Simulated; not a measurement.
# Al_H in AlH3 (Fd-3m), charge −2, part 2 of 3

Wanted: the geometry of Al_H at charge −2 in AlH3 (Fd-3m), and the states that it brings. We take a cell of 128 host atoms with 1 H taken out and 1 Al put in.

Plane-wave PAW DFT, LDA, r2SCAN and PBEsol; relaxation and single points of a defect supercell at fixed charge in a uniform background.

So far: The starting structure; Geometry, LDA.

## (3) Levels and charges at this geometry

Level of this step: plane-wave PAW DFT, LDA; single point of a charged defect supercell on the structure relaxed with LDA.

This run also reports how far each state near the gap is spread.

qm2.point/input.yaml

```yaml
crystal:
  checkpoint: "../qm2.relax.run"
  host: checkpoint
total_charge: -2
basis:
  ecutwfc: 420
  xc_grid: 2
hamiltonian:
  xc: lda
kpoints:
  mp_grid: { grid: [1, 1, 1] }
scf:
  occupations: { method: fermi_dirac, width: 0.01 }
  max_iter: 60
output:
  forces: true
  eigenvalues: true
  charged_corrections:
    epsilon: 3.71
    static_epsilon: 7.72
    defect_position: [0.347455, 0.347455, 0.652545]
  eigenstates: { localisation: true }
  populations: true
  band_densities: [{ bands: [v1, v1] }, { bands: [c1, c1] }]
  write_density: true
  write_potential: true
  volumetric_format: npy
  elf: true
checkpoint:
  write: "../qm2.point.run"
  compress: false
  write_wavefunctions: false
  write_every: 100000
```

Launch:

```console
$ dft run input.yaml --threads 4 --pin off --max-ram 6594MiB --backend cpu --events-out ev --progress --plain --runs-dir out
```

Numbers of over 12 decimals in the logs are rounded to 6 here.

The program printed:

```text
[...]
crystal.checkpoint: the structure is that of <dir>, a `relax` run, at its step 13: its result, under lda at a charge of -2 e; 128 atoms read, 0 with a starting moment; no density is read with it (checkpoint.read); crystal.structure_sha256 for this input is
[...]
Crystal: 128 atoms, lattice volume = 1433.417 Å³
Basis set: ecut = 420 eV, 27941 PW (Γ), exchange–correlation on 180×180×180 points (8 copies of the dense FFT grid, shifted against one another)
Bands: 226, of which v1, the nominal top of the filled ones, is band 98 counted from 1 (97 counted from 0)
Symmetry: 1 space group operations
[...]
k-points: 1
[...]
SCF iter   1: F=—  HF=-18402.058709 eV  |F-HF|=—  |Δ(HF+E_count)|=         —  Δρ=1.44e-2  dr2=3.32e0  ethr=1.77e-3  ⟨swp⟩=6.0  Hψ=1136  notcnv=0  defer=83
[...]
SCF iter  10: F=-18400.981740 eV  HF=-18400.981740 eV  |F-HF|=5.09e-10  |Δ(HF+E_count)|=   1.47e-8  Δρ=9.03e-7  dr2=1.53e-8  ethr=5.10e-11  ⟨swp⟩=25.0  Hψ=2150  notcnv=0
SCF 1 converged in 10 iterations: F = -18400.981740 eV  dr2 = 1.53e-8
[...]
SCF converged after 10 iterations
Free energy (F): -18400.981740 eV
[...]
Internal energy: -18400.981220 eV  (E = F + TS)
E sigma→0 (E₀):  -18400.981480 eV
Entropy (-TS):   -0.000520 eV (-0.004 meV/atom)
Fermi energy:    2.740693 eV
[...]
--- Forces (eV/Å), atoms counted from 1 ---
  atom   1  Al    -0.00284888     0.00242636    -0.00678482
  atom   2  Al     0.00181240    -0.00254799    -0.00812967
  [... 10 atoms left out ...]
  atom  13  H     -0.00030677     0.00685064     0.00152674
  [... 1 atom left out ...]
  atom  15  H      0.00561245     0.00028996     0.00178874
  [... 3 atoms left out ...]
  atom  19  Al     0.00903638    -0.00117070    -0.00918685
  atom  20  Al    -0.00002655    -0.00870098    -0.00587557
  [... 1 atom left out ...]
  atom  22  Al     0.00294507    -0.00300448    -0.01451454
  atom  23  H     -0.00385818     0.00085659     0.00551097
  atom  24  H      0.00494899    -0.00024722     0.00611657
  atom  25  H     -0.00023934    -0.00592959     0.00597459
  [... 4 atoms left out ...]
  atom  30  H     -0.00080064    -0.00532891    -0.00000134
  [... 1 atom left out ...]
  atom  32  H     -0.00636873     0.00225748     0.00162250
  [... 96 atoms left out ...]
  max |Σ_I F_I| component: 6.54e-5 eV/Å
--- Charged-cell corrections in eV (Makov–Payne, q = -2.000 e, ε = 3.710 of the electrons, 7.720 with the ions) ---
[...]
E_corr1          = +1.988490  (monopole, q²α_M/2εL)
  F Makov-Payne    = n/a  (the rows are of the electrons' constant alone; dft place-levels tells what screens the charge)
[...]
--- Band table (eV) ---
[...]
--- Löwdin populations: 128 sites ---
  site symbol       q [e]
     0     Al      2.3908
     1     Al      2.3908
  [... 10 atoms left out ...]
    12      H      1.1689
  [... 1 atom left out ...]
    14      H      1.1689
  [... 3 atoms left out ...]
    18     Al      2.5984
    19     Al      2.5980
  [... 1 atom left out ...]
    21     Al      2.8619
    22      H      1.1816
    23      H      1.1816
    24      H      1.1816
  [... 4 atoms left out ...]
    29      H      1.1693
  [... 1 atom left out ...]
    31      H      1.1693
  [... 96 atoms left out ...]
  spilling = 0.013027 (of n_electrons = 196.000000)
--- Band densities, each state counted as filled ---
  window                                       electrons  max residual (eV)  cut levels
  bands: [v1, v1]                               2.000000             3.4e-9           0
  bands: [c1, c1]                               2.000000             5.3e-7           0
```

Wall time 14 s (4 threads of Arm Neoverse V2, shared host); peak memory 1.3 GiB.

In the SCF lines HF is the Harris–Foulkes energy and dr2 the Hartree energy of the density residual, in eV; the loop may stop once dr2 is under the threshold and the program's other checks hold. Hψ counts applications of the Hamiltonian.

From eigenstates.tsv, first k-point; energies on the run's zero. The participation number counts the atoms that a state is spread over, of 128; bands count from 0.

```
spin  band  energy (eV)  occupation  participation  largest share on  share
both    92       -1.184        2.00           41.5               H12   0.08
both    93       -0.592        2.00           17.6              Al22   0.21
both    94        0.076        2.00           74.7              H109   0.02
both    95        0.151        2.00           24.7              Al22   0.17
both    96        0.946        2.00           14.7              Al22   0.15
both    97        2.677        2.00           63.5              Al22   0.06
both    98        2.804        0.00           59.2              Al22   0.08
both    99        2.853        0.00           68.4              Al22   0.04
both   100        2.886        0.00           69.4              Al98   0.04
both   101        2.941        0.00           69.5              Al99   0.04
both   102        2.948        0.00           66.1              Al52   0.02
```

Under LDA at the zone centre alone, the highest filled state is spread over 64 of 128 atoms, and the lowest empty one, 0.13 eV above it, is spread over 59 of 128 atoms.

Valence electrons by atom (Löwdin), nearest atoms first, with the excess over far atoms of the same element, which can also hold differences between inequivalent host sites (the log counts sites from 0):

```
atom  distance from the centre (Å)  electrons  excess
Al19                          1.52      2.598   0.207
Al20                          1.53      2.598   0.206
Al22                          1.70      2.862   0.470
 H13                          2.16      1.169  -0.026
 H15                          2.16      1.169  -0.026
 H32                          2.16      1.169  -0.026
 H30                          2.17      1.169  -0.026
 H25                          2.57      1.182  -0.013
```

Smooth density of the highest filled band in the ac plane at fractional y = 0.349, through the centre, with atoms of Al and H within 0.45 Å of it.

Values in units of 1e-2 Å⁻³, 13 rows by 16 columns, each cell a mean:
```
0.0 0.0 0.0 0.0 0.2 0.5 0.5 0.1 0.1 0.0 0.0 0.1 0.1 0.1 0.0 0.0
0.1 0.1 0.0 0.1 0.3 0.2 0.3 0.8 0.9 0.3 0.1 0.5 0.3 0.1 0.0 0.0
0.0 0.0 0.0 0.0 0.1 0.1 0.1 0.4 0.3 0.4 0.1 0.4 0.4 0.2 0.1 0.0
0.1 0.1 0.0 0.0 0.0 0.2 0.6 0.6 0.3 0.1 0.0 0.0 0.3 0.4 0.2 0.0
0.0 0.0 0.0 0.0 0.0 0.1 0.3 0.9 0.8 0.4 0.1 0.1 0.1 0.1 0.0 0.0
0.0 0.0 0.0 0.1 0.1 0.2 0.6 0.5 0.2 0.1 0.0 0.1 0.2 0.3 0.1 0.0
0.1 0.0 0.0 0.1 0.3 0.3 0.3 0.9 0.8 0.2 0.0 0.0 0.2 0.3 0.2 0.0
0.5 0.5 0.1 0.3 0.3 0.2 0.3 0.2 0.3 0.3 0.1 0.1 0.1 0.1 0.0 0.1
0.3 0.8 0.5 0.5 1.2 0.8 0.2 0.8 0.3 0.1 0.0 0.1 0.2 0.2 0.1 0.0
0.4 0.3 0.1 0.2 1.5 2.5 1.4 0.3 0.8 0.4 0.1 0.1 0.2 0.3 0.2 0.1
0.3 0.9 0.5 0.1 0.3 1.1 1.0 0.2 0.1 0.3 0.1 0.1 0.1 0.1 0.1 0.0
0.0 0.2 0.2 0.5 1.6 1.9 0.4 0.0 0.0 0.0 0.1 0.5 0.5 0.4 0.1 0.0
0.0 0.0 0.0 0.4 1.1 2.0 1.7 0.2 0.0 0.0 0.0 0.3 0.4 0.3 0.1 0.0
```
Columns run along a (12.7 Å), rows up along c (12.7 Å). Atoms in or near the plane, at fractional coordinates: Al at (0.06, 0.31), Al at (0.31, 0.06), Al at (0.31, 0.32), H at (0.34, 0.16), H at (0.15, 0.15), H at (0.15, 0.36), Al at (0.06, 0.81), Al at (0.31, 0.58), Al at (0.31, 0.80), H at (0.14, 0.65), H at (0.14, 0.85), Al at (0.56, 0.32), Al at (0.81, 0.06), Al at (0.81, 0.31) and more.

Smooth density of the lowest empty band in the ac plane at fractional y = 0.349, through the centre, with atoms of Al and H within 0.45 Å of it.

Values in units of 1e-2 Å⁻³, 13 rows by 16 columns, each cell a mean:
```
0.0 0.0 0.0 0.0 0.0 0.0 0.0 0.0 0.0 0.0 0.1 0.1 0.0 0.1 0.1 0.1
0.1 0.0 0.0 0.0 0.0 0.0 0.1 0.3 0.4 0.2 0.1 0.5 0.2 0.0 0.0 0.0
0.1 0.0 0.0 0.1 0.0 0.0 0.1 0.6 0.6 0.7 0.2 0.5 0.6 0.4 0.1 0.0
0.1 0.0 0.0 0.1 0.1 0.0 0.1 0.1 0.3 0.4 0.3 0.1 0.4 0.8 0.5 0.1
0.0 0.0 0.0 0.1 0.1 0.0 0.3 1.3 1.1 0.4 0.2 0.1 0.1 0.2 0.1 0.1
0.0 0.0 0.0 0.0 0.0 0.0 0.2 1.9 3.3 2.0 0.9 0.3 0.1 0.6 0.4 0.0
0.0 0.0 0.0 0.0 0.0 0.0 0.0 0.3 1.4 1.8 1.2 0.5 0.1 0.4 0.5 0.1
0.3 0.1 0.1 0.2 0.1 0.0 0.1 0.4 0.2 0.4 0.7 0.4 0.0 0.1 0.1 0.2
0.7 0.4 0.2 0.6 0.3 0.0 0.0 0.5 0.6 0.4 0.2 0.1 0.1 0.3 0.1 0.4
0.7 0.4 0.1 0.3 0.4 0.1 0.1 0.1 0.5 0.7 0.4 0.1 0.2 0.6 0.6 0.2
0.1 0.2 0.1 0.2 0.2 0.0 0.1 0.1 0.0 0.2 0.1 0.1 0.1 0.2 0.3 0.1
0.0 0.0 0.2 0.6 0.4 0.1 0.1 0.1 0.0 0.0 0.2 0.6 0.7 0.7 0.1 0.0
0.0 0.0 0.0 0.2 0.2 0.1 0.1 0.1 0.0 0.0 0.1 0.2 0.3 0.6 0.5 0.1
```
Columns run along a (12.7 Å), rows up along c (12.7 Å). Atoms in or near the plane, at fractional coordinates: Al at (0.06, 0.31), Al at (0.31, 0.06), Al at (0.31, 0.32), H at (0.34, 0.16), H at (0.15, 0.15), H at (0.15, 0.36), Al at (0.06, 0.81), Al at (0.31, 0.58), Al at (0.31, 0.80), H at (0.14, 0.65), H at (0.14, 0.85), Al at (0.56, 0.32), Al at (0.81, 0.06), Al at (0.81, 0.31) and more.

ELF in the ac plane at fractional y = 0.349, through the centre, with atoms of Al and H within 0.45 Å of it. It is the smooth field of the valence electrons, not physical close to the nuclei.

Values in units of 1e-1, 13 rows by 16 columns, each cell a mean:
```
1.9 4.3 2.5 6.2 7.5 2.7 5.1 7.8 2.0 2.9 2.4 6.5 7.0 2.4 5.0 7.2
2.4 8.4 9.5 5.3 5.5 3.1 1.4 4.9 3.2 7.7 9.4 5.3 3.5 2.0 1.3 3.4
0.9 3.0 8.1 7.7 1.1 1.3 3.8 4.4 0.8 3.1 8.6 8.3 1.2 1.2 4.8 4.7
3.0 6.9 6.2 3.2 6.2 5.2 5.1 7.5 3.9 4.9 6.1 2.4 5.3 6.8 4.2 6.3
0.8 7.3 9.9 7.7 5.9 9.0 7.2 4.9 3.2 4.9 9.9 7.8 5.5 9.9 8.6 1.9
0.1 1.2 4.2 5.0 1.0 2.7 5.6 4.9 5.3 2.5 3.9 5.8 1.2 3.8 5.6 1.8
0.8 1.0 0.9 5.9 6.4 2.4 4.9 6.6 3.9 2.0 0.7 4.7 4.5 1.7 4.8 4.9
3.2 7.4 7.0 4.2 6.8 3.1 2.0 6.2 4.0 4.7 6.1 4.1 6.4 2.6 2.6 6.4
1.2 6.1 9.9 8.0 1.4 1.7 2.8 3.4 0.8 4.9 9.8 8.4 1.5 1.7 2.4 2.7
2.4 2.7 5.1 4.1 3.4 3.2 5.4 8.0 3.1 3.2 5.3 4.7 2.8 2.4 5.0 7.2
2.3 8.1 9.3 4.0 7.1 9.6 5.7 3.3 2.2 7.5 9.5 4.8 6.4 9.6 5.7 3.6
0.2 4.3 9.0 8.2 3.5 8.5 8.6 1.9 0.1 3.2 8.2 8.3 3.0 8.3 9.0 2.6
0.1 0.1 1.1 3.4 1.6 1.5 3.8 1.6 0.1 0.1 1.3 3.8 1.7 1.2 3.4 1.6
```
Columns run along a (12.7 Å), rows up along c (12.7 Å). Atoms in or near the plane, at fractional coordinates: Al at (0.06, 0.31), Al at (0.31, 0.06), Al at (0.31, 0.32), H at (0.34, 0.16), H at (0.15, 0.15), H at (0.15, 0.36), Al at (0.06, 0.81), Al at (0.31, 0.58), Al at (0.31, 0.80), H at (0.14, 0.65), H at (0.14, 0.85), Al at (0.56, 0.32), Al at (0.81, 0.06), Al at (0.81, 0.31) and more.

## (4) Single point, r2SCAN

r2SCAN on the same structure is run to see how far the result rests on the functional, though not on the errors that semilocal functionals share. This run also reports how far each state near the gap is spread.

qm2.r2scan/input.yaml, as its differences from qm2.point/input.yaml of step 3:

```diff
@@ -5,6 +5,6 @@
 basis:
-  ecutwfc: 420
+  ecutwfc: 500
   xc_grid: 2
 hamiltonian:
-  xc: lda
+  xc: r2scan
 kpoints:
@@ -27,5 +27,4 @@
   volumetric_format: npy
-  elf: true
 checkpoint:
-  write: "../qm2.point.run"
+  write: "../qm2.r2scan.run"
   compress: false
```

The program printed:

```text
[...]
Crystal: 128 atoms, lattice volume = 1433.417 Å³
Basis set: ecut = 500 eV, 36325 PW (Γ), exchange–correlation on 192×192×192 points (8 copies of the dense FFT grid, shifted against one another)
Bands: 226, of which v1, the nominal top of the filled ones, is band 98 counted from 1 (97 counted from 0)
Symmetry: 1 space group operations
[...]
k-points: 1
[...]
SCF iter   1: F=—  HF=-19346.462384 eV  |F-HF|=—  |Δ(HF+E_count)|=         —  Δρ=4.54e-3  dr2=1.53e0  dr2_τ=5.42e-1  ethr=1.77e-3  ⟨swp⟩=6.0  Hψ=1138  notcnv=0  defer=79
[...]
SCF iter   9: F=-19346.104343 eV  HF=-19346.104343 eV  |F-HF|=3.09e-8  |Δ(HF+E_count)|=   6.01e-7  Δρ=1.34e-6  dr2=3.83e-8  dr2_τ=7.67e-10  ethr=5.10e-11  ⟨swp⟩=28.0  Hψ=2203  notcnv=0
SCF 1 converged in 9 iterations: F = -19346.104343 eV  dr2 = 3.83e-8
[...]
[... 96 atoms left out ...]
  max |Σ_I F_I| component: 1.96e-3 eV/Å
[...]
E_corr1          = +1.988490  (monopole, q²α_M/2εL)
[...]
--- Band table (eV) ---
[...]
--- Löwdin populations: 128 sites ---
  site symbol       q [e]
     0     Al      2.2342
     1     Al      2.2342
  [... 10 atoms left out ...]
    12      H      1.2135
  [... 1 atom left out ...]
    14      H      1.2135
  [... 3 atoms left out ...]
    18     Al      2.4827
    19     Al      2.4823
  [... 1 atom left out ...]
    21     Al      2.8866
    22      H      1.2306
    23      H      1.2306
    24      H      1.2306
  [... 4 atoms left out ...]
    29      H      1.2141
  [... 1 atom left out ...]
    31      H      1.2140
  [... 96 atoms left out ...]
  spilling = 0.013837 (of n_electrons = 196.000000)
--- Band densities, each state counted as filled ---
  window                                       electrons  max residual (eV)  cut levels
  bands: [v1, v1]                               2.000000             1.9e-9           0
  bands: [c1, c1]                               2.000000             7.5e-6           0
[key lines of the parts left out:]
SCF converged after 9 iterations
Free energy (F): -19346.104343 eV
Fermi energy:    3.340355 eV
```

Wall time 26 s (4 threads); peak memory 2.1 GiB; 90 s of CPU time.

Under r2SCAN at the zone centre alone the largest force component on this structure is 0.18 eV/Å, so it isn't at rest in these settings.

Under r2SCAN at the zone centre alone, the highest filled state is spread over 56 of 128 atoms, and the lowest empty one, 0.16 eV above it, is spread over 50 of 128 atoms.

(Part 2 of 3 ends here.)

[Logs are printed without paths, hosts, clocks, repeated set-up lines and the standing remarks that a program may print on its own settings, such as how far it seeks lower states.]

[Hosts, paths, dates, database ids (printed as entryN), source tags and the programs' standing remarks are cut or masked in the printed files.]

[A defect's name tells the site on which it was built; relaxed atoms can leave that site.]

[For some hosts the program warned that the k-mesh of the response run may be too coarse for force constants and the static dielectric constant; such warnings are not shown here.]
